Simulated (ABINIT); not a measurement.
**InP (F-43m): the LO frequency by hand**

Wanted: the LO mode of InP (F-43m) from the TO mode and the field response.

Method: DFT LDA, scalar-relativistic, plane waves, HGH norm-conserving pseudopotentials, in ABINIT 10.8.3.

The database entry behind the starting cell differs from later determinations by our own check (0.1 to 0.3 % short, probably kX units), so it need not match the best structure at ambient conditions.

## 1. Set-up

The structure is cubic, space group F-43m (No. 216). Conventional cell: a = 5.727 Å, b = 5.727 Å, c = 5.727 Å, α = 90.00°, β = 90.00°, γ = 90.00°. In has 4 P at 2.48 Å nearest. Nearest to P lie 4 In at 2.48 Å. Farther neighbours are not listed.

This is the cell after its relaxation at this level of theory, not the database cell from which that began.

## 2. What the response run gave

A linear-response run on the relaxed cell, with the response to an electric field; only its zone-centre results are used. Cutoff 24 Ha, k mesh 6×6×6 with shifts.

Numbers of over 12 decimals in the logs are rounded to 6 here.

The log of the run:

```text
[banners, grids, parts of the stress and lines that vanish by symmetry left out]
- input  file    -> dfpt_gamma.abi
- output file    -> dfpt_gamma.abo
- root for input  files -> dfpt_gammai
[...]
DATASET    1 : space group F-4 3 m (#216); Bravais cF (face-center cubic)
[...]
nfft =       46656          nkpt =         432
[...]
DATASET    2 : space group F-4 3 m (#216); Bravais cF (face-center cubic)
[...]
nfft =       46656          nkpt =         432
[...]
DATASET    3 : space group F-4 3 m (#216); Bravais cF (face-center cubic)
[...]
mpw =        1810          nfft =       46656          nkpt =         432
[...]
== DATASET  1 ==================================================================
[...]
cutoff_energies: {ecut:  24.0, pawecutdg:  -1.0, }
[...]
Exchange-correlation functional for the present dataset will be:
  LDA: Perdew-Wang 92 LSD fit to Ceperley-Alder data - ixc=7
[...]
- 15.00000   5.00000     10605                znucl, zion, pspdat
[...]
Perturbation : derivative vs k along direction   1
[...]
-ETOT  1  -8.309728     -8.310E+00 4.611E-01 0.000E+00
 ETOT  2  -8.334034     -2.431E-02 1.040E-02 0.000E+00
 ETOT  3  -8.334265     -2.305E-04 2.493E-04 0.000E+00
 ETOT  4  -8.334271     -5.630E-06 1.028E-05 0.000E+00
 ETOT  5  -8.334271     -1.877E-07 3.229E-07 0.000E+00
[...]
At SCF step   16   max residual=  9.95E-21 < tolwfr=  1.00E-20 =>converged.
[...]
Perturbation : derivative vs k along direction   2
[...]
-ETOT  1  -8.309728     -8.310E+00 4.611E-01 0.000E+00
[...]
At SCF step   16   max residual=  9.95E-21 < tolwfr=  1.00E-20 =>converged.
[...]
Perturbation : derivative vs k along direction   3
[...]
-ETOT  1  -8.309728     -8.310E+00 4.611E-01 0.000E+00
[...]
At SCF step   16   max residual=  9.95E-21 < tolwfr=  1.00E-20 =>converged.
[...]
1        1       3.7119902308   -0.0000000000
     1        2       1.8559951154    0.0000000000
     1        3       1.8559951154   -0.0000000000
     2        1       1.8559951154    0.0000000000
     2        2       3.7119902308    0.0000000000
     2        3       1.8559951154    0.0000000000
     3        1       1.8559951154   -0.0000000000
     3        2       1.8559951154    0.0000000000
     3        3       3.7119902308   -0.0000000000
[...]
== DATASET  2 ==================================================================
[...]
cutoff_energies: {ecut:  24.0, pawecutdg:  -1.0, }
[...]
1    1   1    4         2.3544230575         0.0000000000
   2    1   1    4         0.0000000000         0.0000000000
   3    1   1    4        -0.0000000000         0.0000000000
   1    2   1    4        -2.3613699921         0.0000000000
   2    2   1    4         0.0000000000         0.0000000000
[...]
Effective charges, in cartesian coordinates,
[...]
2    4   1    2         0.0000000000         0.0000000000
   3    4   1    2        -0.0000000000         0.0000000000
   1    4   2    2         0.0000000000         0.0000000000
   2    4   2    2        -2.3613700340         0.0000000000
   3    4   2    2         0.0000000000         0.0000000000
   1    4   3    2         0.0000000000         0.0000000000
   2    4   3    2         0.0000000000         0.0000000000
   3    4   3    2        -2.3613700340         0.0000000000
  Phonon wavevector (reduced coordinates) :  0.00000  0.00000  0.00000
 Phonon energies in Hartree :
[...]
Phonon frequencies in cm-1    :
-  7.519665E-01  7.519665E-01  7.519667E-01  3.115090E+02  3.115090E+02
-  3.115090E+02
  Phonon at Gamma, with non-analyticity in the
[...]
Phonon energies in Hartree :
[...]
Phonon frequencies in cm-1    :
-  7.519665E-01  7.519665E-01  7.703659E-01  3.115090E+02  3.115090E+02
-  3.488624E+02
  Phonon at Gamma, with non-analyticity in the
[...]
Phonon energies in Hartree :
[...]
Phonon frequencies in cm-1    :
-  7.519665E-01  7.519667E-01  7.703658E-01  3.115090E+02  3.115090E+02
-  3.488624E+02
  Phonon at Gamma, with non-analyticity in the
[...]
Phonon energies in Hartree :
[...]
Phonon frequencies in cm-1    :
-  7.519665E-01  7.519667E-01  7.703657E-01  3.115090E+02  3.115090E+02
-  3.488624E+02
[...]
== DATASET  3 ==================================================================
[...]
cutoff_energies: {ecut:  24.0, pawecutdg:  -1.0, }
[...]
Exchange-correlation functional for the present dataset will be:
  LDA: Perdew-Wang 92 LSD fit to Ceperley-Alder data - ixc=7
[...]
j1 : displacement of atom   1 along direction   1
[...]
j1 : displacement of atom   2 along direction   1
[...]
j2 : displacement of atom   1 along direction   1
[...]
j2 : displacement of atom   2 along direction   1
[...]
j2 : displacement of atom   1 along direction   1
[...]
j2 : displacement of atom   2 along direction   1
[...]
1          1       -0.000000001       -0.000000000       -0.000000000
[...]
1          2        0.000000001       -0.000000001       -0.133421552
[...]
1          3       -0.000000001       -0.133421552       -0.000000001
[...]
2          1        0.000000001       -0.000000000       -0.000000000
[...]
2          2       -0.000000001        0.000000001        0.133083900
[...]
2          3        0.000000001        0.133083900        0.000000001
[...]
strten2     0.0000000000E+00  0.0000000000E+00  0.0000000000E+00
           strten3     0.0000000000E+00  0.0000000000E+00  0.0000000000E+00
================================================================================
```

```csv
quantity,value
cell volume Ω (Å³),46.971
mass of In (u),114.818
mass of P (u),30.974
"Born charge of In, raw (e)",2.354
"Born charge of P, raw (e)",-2.361
ε∞,9.696
ω(TO) after the sum rule (cm⁻¹),311.5
```

## 3. The calculation

The charges must sum to zero over the cell; taking off their mean, -0.004 e, leaves Z* = 2.358 e on In. In the polar mode In moves against P, so the reduced mass is μ = 114.82 × 30.97 / 145.79 = 24.393 u.

A longitudinal wave builds up a field that adds to the restoring force: ω(LO)² = ω(TO)² + 4π Z*² / (μ Ω ε∞), in Hartree atomic units. With μ = 44466 electron masses and Ω = 316.97 bohr³ the second term is 5.1123e-07 Ha², or 24626 cm⁻² (1 Ha = 219474.6 cm⁻¹).

So ω(LO) = √(97038 + 24626) = 348.8 cm⁻¹, and by the Lyddane-Sachs-Teller relation ε₀ = ε∞ (ω(LO)/ω(TO))² = 12.16.

## 4. Check against the program

The analysis program adds the same non-analytic term to the full matrix.

The log of the run:

```text
[banners, grids, parts of the stress and lines that vanish by symmetry left out]
-outvars_anaddb: echo values of input variables ----------------------

 Flags :
[...]
Dielectric Tensor and Effective Charges
[...]
Effective charge tensors after
[...]
1          1       -0.000000001       -0.000000000       -0.000000000
[...]
1          2        0.000000001       -0.000000001       -0.133252726
[...]
1          3       -0.000000001       -0.133252726       -0.000000001
[...]
2          1        0.000000001        0.000000000        0.000000000
[...]
2          2       -0.000000001        0.000000001        0.133252726
[...]
2          3        0.000000001        0.133252726        0.000000001
[...]
Phonon wavevector (reduced coordinates) :  0.00000  0.00000  0.00000
 Phonon energies in Hartree :
[...]
Phonon energies in meV     :
-  0.000000E+00  0.000000E+00  0.000000E+00  3.862178E+01  3.862178E+01
-  3.862178E+01
 Phonon frequencies in cm-1    :
-  0.000000E+00  0.000000E+00  0.000000E+00  3.115057E+02  3.115057E+02
-  3.115057E+02
 Phonon frequencies in Thz     :
-  0.000000E+00  0.000000E+00  0.000000E+00  9.338706E+00  9.338706E+00
-  9.338706E+00
 Phonon energies in Kelvin  :
-  0.000000E+00  0.000000E+00  0.000000E+00  4.481872E+02  4.481872E+02
-  4.481872E+02
[...]
-  1  0.00000000E+00  0.00000000E+00  1.93977104E-03
-     0.00000000E+00  0.00000000E+00  0.00000000E+00
-  2  0.00000000E+00  0.00000000E+00  1.93977116E-03
-     0.00000000E+00  0.00000000E+00  0.00000000E+00
[...]
-  1  0.00000000E+00 -1.93977104E-03  0.00000000E+00
-     0.00000000E+00  0.00000000E+00  0.00000000E+00
-  2  0.00000000E+00 -1.93977116E-03  0.00000000E+00
-     0.00000000E+00  0.00000000E+00  0.00000000E+00
[...]
-  1  1.93977104E-03  0.00000000E+00  0.00000000E+00
-     0.00000000E+00  0.00000000E+00  0.00000000E+00
-  2  1.93977116E-03  0.00000000E+00  0.00000000E+00
-     0.00000000E+00  0.00000000E+00  0.00000000E+00
[...]
-  1  0.00000000E+00  0.00000000E+00 -1.00748527E-03
-     0.00000000E+00  0.00000000E+00  0.00000000E+00
-  2 -1.69597724E-07 -2.94769423E-07  3.73475625E-03
-     0.00000000E+00  0.00000000E+00  0.00000000E+00
[...]
-  1  0.00000000E+00 -1.00748527E-03  0.00000000E+00
-     0.00000000E+00  0.00000000E+00  0.00000000E+00
-  2 -1.93567345E-07  3.73475625E-03  2.94760633E-07
-     0.00000000E+00  0.00000000E+00  0.00000000E+00
[...]
-  1  1.00748527E-03  0.00000000E+00  0.00000000E+00
-     0.00000000E+00  0.00000000E+00  0.00000000E+00
-  2 -3.73475626E-03 -1.93553959E-07 -1.69613001E-07
[...]
-  4.324565E+01
 Phonon frequencies in cm-1    :
-  0.000000E+00  0.000000E+00  0.000000E+00  3.115057E+02  3.115057E+02
-  3.487997E+02
 Phonon frequencies in Thz     :
-  0.000000E+00  0.000000E+00  0.000000E+00  9.338706E+00  9.338706E+00
-  1.045675E+01
 Phonon energies in Kelvin  :
-  0.000000E+00  0.000000E+00  0.000000E+00  4.481872E+02  4.481872E+02
-  5.018449E+02
[...]
-  1  0.00000000E+00  0.00000000E+00  1.93977104E-03
[...]
-  2  0.00000000E+00  0.00000000E+00  1.93977116E-03
[...]
Phonon at Gamma, with non-analyticity in the
[...]
Phonon energies in Hartree :
[...]
Phonon energies in meV     :
-  0.000000E+00  0.000000E+00  0.000000E+00  3.862178E+01  3.862178E+01
-  4.324565E+01
 Phonon frequencies in cm-1    :
-  0.000000E+00  0.000000E+00  0.000000E+00  3.115057E+02  3.115057E+02
-  3.487997E+02
 Phonon frequencies in Thz     :
-  0.000000E+00  0.000000E+00  0.000000E+00  9.338706E+00  9.338706E+00
-  1.045675E+01
 Phonon energies in Kelvin  :
-  0.000000E+00  0.000000E+00  0.000000E+00  4.481872E+02  4.481872E+02
-  5.018449E+02
[...]
Phonon at Gamma, with non-analyticity in the
[...]
Phonon energies in Hartree :
[...]
Phonon energies in meV     :
-  0.000000E+00  0.000000E+00  0.000000E+00  3.862178E+01  3.862178E+01
-  4.324565E+01
 Phonon frequencies in cm-1    :
-  0.000000E+00  0.000000E+00  0.000000E+00  3.115057E+02  3.115057E+02
-  3.487997E+02
 Phonon frequencies in Thz     :
-  0.000000E+00  0.000000E+00  0.000000E+00  9.338706E+00  9.338706E+00
-  1.045675E+01
 Phonon energies in Kelvin  :
-  0.000000E+00  0.000000E+00  0.000000E+00  4.481872E+02  4.481872E+02
-  5.018449E+02
[...]
-  1  0.00000000E+00 -1.93977104E-03  0.00000000E+00
[...]
-  2  0.00000000E+00 -1.93977115E-03  0.00000000E+00
[...]
-  1  1.93977105E-03  0.00000000E+00  0.00000000E+00
[...]
-  2  1.93977116E-03  0.00000000E+00  0.00000000E+00
[...]
-  1  1.41086527E-04  6.31300188E-04 -7.72386715E-04
[...]
-  2 -5.23008926E-04 -2.34023504E-03  2.86324397E-03
[...]
-  1  8.10419011E-04 -5.27394022E-04 -2.83024989E-04
[...]
-  2 -3.00423001E-03  1.95505402E-03  1.04917599E-03
[...]
-         0.000000000       0.000000000       0.000000000
-         0.000000000       0.000000000       0.000000000
[...]
-         0.000000000       0.008625175      -0.007049674
-         0.008625175      -0.000000000      -0.001575501
-        -0.007049674      -0.001575501       0.000000000
[...]
-        -0.000000000       0.003160516       0.005889363
-         0.003160516       0.000000000      -0.009049879
-         0.005889363      -0.009049879       0.000000000
[...]
Direction                     Dielectric constant
[...]
0.00000   0.00000   1.00000     12.15647383
   1.00000   1.00000   1.00000     12.15647383
-
```

```csv
quantity,by hand,program
ω(LO) (cm⁻¹),348.8,348.8
ε₀,12.16,12.16
```

## 5. Outcome

| Item | Value |
| --- | --- |
| TO mode | 311.5 cm⁻¹ |
| LO mode | 348.8 cm⁻¹ |
| static dielectric constant | 12.16 |

What this shows: The LO mode of InP (F-43m) lies at 349 cm⁻¹, 37 cm⁻¹ above the TO mode; the formula meets the program within 0.1 cm⁻¹, as it must for a cubic crystal with one polar mode. ω(LO)² − ω(TO)² goes with Z*²/ε∞: an error of 5 % in ε∞ would move the LO mode by 1.7 cm⁻¹, and semilocal functionals tend to overestimate ε∞. These are harmonic values at zero temperature, at the volume of this functional, for the structure held cubic; stability elsewhere in the zone is no part of this calculation.

Measured cost of this study's runs, whether or not they are used above (ABINIT, LDA, InP, 2 atoms, k-mesh 6×6×6, cutoff 24 Ha), on shared hosts:

| run | hardware | wall time |
| --- | --- | --- |
| single point | 2 MPI ranks of AMD EPYC 7B13 (Zen 3) | 5.2 s |
| zone-centre linear response | 2 MPI ranks of AMD EPYC 7B13 (Zen 3) | 8.8 min |
| zone-centre analysis | 1 thread of AMD EPYC 7B13 (Zen 3) | 0.96 s |

Each time is that of one step. Some steps read the files of earlier runs, which need not all be listed here.

[Host names and launcher messages were left out of these logs when they were recorded.]

[Logs are printed without paths, hosts, clocks, repeated set-up lines and the standing remarks that a program may print on its own settings, such as how far it seeks lower states.]

[Hosts, paths, dates, database ids (printed as entryN), source tags and the programs' standing remarks are cut or masked in the printed files.]
